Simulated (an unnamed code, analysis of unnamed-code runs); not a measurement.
# Na_i (8-fold void) (0) in a 56-atom cell of Na2MoO4 (Fd-3m), part 2 of 2

Wanted: the geometry of Na_i (8-fold void) at charge 0 in Na2MoO4 (Fd-3m), and the states that it brings. We take a cell of 56 host atoms with 1 Na put in.

unnamed code; plane-wave PAW DFT, PBEsol; relaxation and single points of a defect supercell.

So far: The structure; Geometry, PBEsol.

### Step 3. Levels and charges at this geometry

Level of this step: plane-wave PAW DFT, PBEsol; single point of a neutral defect supercell on the structure relaxed with PBEsol (unnamed code).

This run also reports how far each state near the gap is spread, and the spin density at the nuclei.

q0_M1.point/input.yaml

```yaml
crystal:
  checkpoint: "../q0_M1.relax_smeared.run"
  host: checkpoint
basis:
  ecutwfc: 420
  xc_grid: 2
hamiltonian:
  xc: pbesol
kpoints:
  mp_grid: { grid: [1, 1, 1] }
magnetization:
  spin_polarized: true
  initial_magnetization: 1
  spin_locking: { lock_magnetization: hard }
scf:
  occupations: { method: fermi_dirac, width: 0.01 }
  max_iter: 100
output:
  forces: true
  eigenvalues: true
  charged_corrections:
    epsilon: 2.94
    static_epsilon: 6.43
    defect_position: [0.0, 1.0, 0.0]
  eigenstates: { localisation: true }
  populations: true
  efg: {}
checkpoint:
  read: "../q0_M1.relax_smeared.run"
  write: "../q0_M1.point.run"
  compress: false
  write_wavefunctions: false
  write_every: 100000
```

Launch:

```sh
> dft run input.yaml --threads 4 --pin off --max-ram 7536MiB --backend cpu --events-out ev --progress --plain --runs-dir out
```

Numbers of over 12 decimals in the logs are rounded to 6 here.

Log:

```text
[...]
crystal.checkpoint: the structure is that of <dir>, a `relax` run, at its step 5: its result, under pbesol at a charge of 0 e; 57 atoms read, 0 with a starting moment; crystal.structure_sha256 for this input is
Mo: output.efg is read without spin–orbit coupling, which moves field gradients at and beside such atoms by some per cent and up to a factor of two; PAW files take it under magnetization.noncollinear and magnetization.spin_orbit
[...]
Crystal: 57 atoms, lattice volume = 750.032 Å³
Basis set: ecut = 420 eV, 14771 PW (Γ), exchange–correlation on 128×128×128 points (8 copies of the dense FFT grid, shifted against one another)
Bands: 286, of which v1, the nominal top of the filled ones, is band 229 counted from 1 (228 counted from 0)
Symmetry: 1 space group operations
[...]
k-points: 1
[...]
Stability of the state it starts from, as read at its close in the collinear treatment: not read negative (Ritz values of 1 − χ₀K, real part plus size of imaginary part, from 1.1 to 1.3, by its mixing steps under no symmetry); [...]
Starting moments: Σ|m| = 1 μB on 57 of 57 sites; this step starts from the density that it was given
[...]
SCF iter   1: F=—  HF=-82248.195895 eV  |F-HF|=—  |Δ(HF+E_count)|=         —  Δρ=4.65e-7 (↑4.65e-7 ↓3.03e-7)  dr2=5.96e-9  dr2_m=2.02e-10  M=1.000 μB ∫|m|=1.045 μB  β_m=0.30  ethr=4.12e-12  ⟨swp⟩=4.0  Hψ=1412  notcnv=0
[...]
SCF iter   2: F=-82248.195895 eV  HF=-82248.195895 eV  |F-HF|=3.38e-9  |Δ(HF+E_count)|=  4.95e-10  Δρ=4.21e-7 (↑4.21e-7 ↓8.16e-8)  dr2=3.78e-9  dr2_m=2.73e-10  M=1.000 μB ∫|m|=1.045 μB  ethr=1.30e-12  ⟨swp⟩=2.0  Hψ=1033  notcnv=0
SCF 1 converged in 2 iterations: F = -82248.195895 eV  dr2 = 3.78e-9
[...]
SCF converged after 2 iterations
[...]
Magnetization: 1.0000 μB (229.0000 up, 228.0000 down)
Absolute magnetization: 1.0492 μB (∫|ρ↑−ρ↓|, with the PAW one-centre terms)
[...]
Per-site moments (μB) at R_I (Å): [(0.000680166, 0.920495), (0.000679377, 0.972568), (0.000679217, 0.972446), [... 54 left out ...]
Free energy (F): -82248.195895 eV
[...]
Internal energy: -82248.179592 eV  (E = F + TS)
E sigma→0 (E₀):  -82248.187743 eV
Entropy (-TS):   -0.016303 eV (-0.286 meV/atom)
Fermi energy:    8.829832 (↑ 8.829832, ↓ 6.678027) eV
[...]
--- Forces (eV/Å), atoms counted from 1 ---
  atom   1  Na     0.00007285     0.00007685    -0.00105407
  atom   2  Na     0.00020022    -0.00039858    -0.00104248
  [... 3 atoms left out ...]
  atom   6  Na    -0.00085104     0.00133561    -0.00057227
  [... 5 atoms left out ...]
  atom  12  Na    -0.00056322     0.00006615    -0.00046422
  [... 2 atoms left out ...]
  atom  15  Na     0.00192420    -0.00044586    -0.00048000
  [... 12 atoms left out ...]
  atom  28  O      0.00402975     0.00294001     0.00458228
  [... 12 atoms left out ...]
  atom  41  O     -0.00365029    -0.00418205     0.00440338
  [... 4 atoms left out ...]
  atom  46  O     -0.00472406     0.00448714    -0.00304707
  [... 4 atoms left out ...]
  atom  51  O     -0.00119700    -0.00116437    -0.00066763
  [... 3 atoms left out ...]
  atom  55  O      0.00328947    -0.00340395    -0.00354179
  [... 1 atom left out ...]
  atom  57  Na    -0.00082848    -0.00085195    -0.00159447
  max |Σ_I F_I| component: 6.68e-6 eV/Å
--- PAW observables at the nuclei: V_zz in 10²¹ V/m², potentials from the cell's mean, atoms counted from 1 ---
  atom   1  Na V_zz =    +2.438640   η = 0.0013   by run symmetry: allowed
            electrostatic potential = -978.461621 V   contact ρ = 5876.317665 e/Å³   contact ρ_s (e/Å³): all electrons +0.003559, valence +0.004656
  [... 8 lines on atoms farther from the defect left out ...]
  atom   6  Na V_zz =    +2.433969   η = 0.0010   by run symmetry: allowed
[...]
atom  12  Na V_zz =    +2.429393   η = 0.0006   by run symmetry: allowed
[...]
atom  15  Na V_zz =    +2.435193   η = 0.0019   by run symmetry: allowed
[...]
atom  28  O  V_zz =    +2.415912   η = 0.0009   by run symmetry: allowed
[...]
atom  41  O  V_zz =    +2.407415   η = 0.0004   by run symmetry: allowed
[...]
atom  46  O  V_zz =    +2.415723   η = 0.0004   by run symmetry: allowed
[...]
atom  51  O  V_zz =    +2.399343   η = 0.0047   by run symmetry: allowed
[...]
atom  55  O  V_zz =    +2.414673   η = 0.0006   by run symmetry: allowed
[...]
atom  57  Na V_zz =    -0.015951   η = 0.6109   by run symmetry: allowed
[...]
--- Band table (eV) ---
[...]
--- Löwdin populations: 57 sites ---
  site symbol       q [e]    m [muB]
     0     Na      8.2525     0.0002
     1     Na      8.2610     0.0000
  [... 3 atoms left out ...]
     5     Na      8.2526     0.0002
  [... 5 atoms left out ...]
    11     Na      8.2526     0.0002
  [... 2 atoms left out ...]
    14     Na      8.2525     0.0002
  [... 12 atoms left out ...]
    27      O      6.7663     0.0077
  [... 12 atoms left out ...]
    40      O      6.7653     0.0077
  [... 4 atoms left out ...]
    45      O      6.7663     0.0077
  [... 4 atoms left out ...]
    50      O      6.7206     0.0067
  [... 3 atoms left out ...]
    54      O      6.7661     0.0077
  [... 1 atom left out ...]
    56     Na      8.2354     0.0001
  spilling = 0.004754 (of n_electrons = 457.000000)
```

Elapsed: 12 s, on 4 threads of Arm Neoverse V2, shared host; peak memory 1.4 GiB.

From eigenstates.tsv, first k-point; energies on the run's zero. The participation number counts the atoms that a state is spread over, of 57; bands count from 0.

```tsv
spin	band	energy (eV)	occupation	participation	largest share on	share
down	222	4.361	1.00	23.2	O48	0.08
down	223	4.361	1.00	22.7	O56	0.08
down	224	4.361	1.00	23.1	O43	0.07
down	225	4.425	1.00	25.8	O25	0.06
down	226	4.426	1.00	27.0	O43	0.05
down	227	4.426	1.00	25.7	O44	0.06
down	228	8.927	0.00	20.4	Mo21	0.08
down	229	8.927	0.00	20.4	Mo21	0.08
down	230	8.962	0.00	8.9	Mo18	0.18
down	231	8.975	0.00	9.0	Mo22	0.19
down	232	8.976	0.00	9.6	Mo21	0.20
up	224	4.352	1.00	23.2	O44	0.07
up	225	4.416	1.00	25.6	O25	0.06
up	226	4.416	1.00	26.9	O42	0.05
up	227	4.416	1.00	25.7	O44	0.06
up	228	8.831	0.48	20.3	Mo23	0.08
up	229	8.831	0.48	20.3	Mo24	0.08
up	230	8.865	0.03	9.0	Mo17	0.18
up	231	8.881	0.01	9.1	Mo24	0.18
up	232	8.881	0.01	9.7	Mo21	0.20
up	233	8.881	0.01	9.7	Mo21	0.20
up	234	8.926	0.00	10.4	Mo20	0.19
```

Löwdin populations of the atoms near the centre, and their excess over far atoms of the same element, which can also hold differences between inequivalent host sites (the log counts sites from 0):

```tsv
atom	distance from the centre (Å)	electrons	excess
Na57	0.01	8.235	-0.026
O41	2.13	6.765	0.058
O55	2.13	6.766	0.058
O28	2.14	6.766	0.059
O46	2.14	6.766	0.059
Na15	2.34	8.253	-0.008
Na1	2.34	8.253	-0.008
Na6	2.35	8.253	-0.008
```

The largest moments in the atoms' spheres: Mo23 0.06, Mo24 0.06, Mo22 0.06, Mo21 0.06, Mo18 0.06, Mo19 0.05 μB.

Contact couplings A = (2/3) μ0 ge μB gN μN ρs / (2S h), for each element's most abundant magnetic isotope:

```tsv
atom	isotope	distance from the centre (Å)	contact spin density (e/Å³)	A (MHz)
Mo23	95Mo	3.92	-0.246	10.7
Mo24	95Mo	3.93	-0.246	10.7
Mo22	95Mo	3.93	-0.246	10.7
Mo21	95Mo	3.92	-0.243	10.5
Mo18	95Mo	4.53	-0.218	9.5
Mo19	95Mo	4.54	-0.218	9.5
Mo17	95Mo	4.54	-0.218	9.4
Mo20	95Mo	7.86	-0.150	6.5
Na12	23Na	2.35	0.00360	0.6
Na6	23Na	2.35	0.00357	0.6
```

From the caveats of place-levels on the PBEsol run of this state at the zone centre alone, each cut to its opening words:

- charge 0 (1 μB): its only k-point is the zone centre, where a defect's energies can be off by tenths of an eV or more
- charge 0 (1 μB): flagged: stability check not made

### Step 4. Results

| Quantity | Value |
| --- | --- |
| charge | 0 |
| total moment | 1.00 μB, locked in the input |
| energy gained in the first finished relaxation of this state as set up | 3.07 eV, from the start as set up |
| largest displacement from the places given at the start | 0.38 Å |
| neighbours of Na57 | O 2.13, O 2.13, O 2.13, O 2.13, Na 2.34, Na 2.34, Na 2.34, Na 2.34 Å |
| states at the filling edge | filled in part |

At charge 0 the cell relaxes by 3.07 eV from its start (a figure that depends in part on that start) in its first finished relaxation; after the last one (PBEsol) atoms stand up to 0.38 Å from the places given at the start. place-levels (PBEsol) holds charge 0 at 1 μB, and puts (0/−1) at 4.46 eV (with band filling) above the valence top, with a gap of 4.45 eV. The energy fell by 3.067 eV from the randomly displaced start; against the sites as typed, Na1 ends farthest off, by 0.38 Å, once the mean shift is taken out. Under PBEsol at the zone centre alone, some levels at the filling edge are filled in part, under a smearing of 0.01 eV. Under PBEsol the spin or a carrier reads as spread out; as far as it is, those hyperfine couplings shrink as the cell grows and aren't those of a centre alone. Keep in mind: sampling at the zone centre alone can move energies of charged and open-shell states by tenths of an eV or more in cells of this size; PBEsol makes the gap too small and tends to spread out bound carriers.

[Logs are printed without paths, hosts, clocks, repeated set-up lines and the standing remarks that a program may print on its own settings, such as how far it seeks lower states.]

[Hosts, paths, dates, database ids (printed as entryN), source tags and the programs' standing remarks are cut or masked in the printed files.]

[A defect's name tells the site on which it was built; relaxed atoms can leave that site.]

[For some hosts the program warned that the k-mesh of the response run may be too coarse for force constants and the static dielectric constant; such warnings are not shown here.]
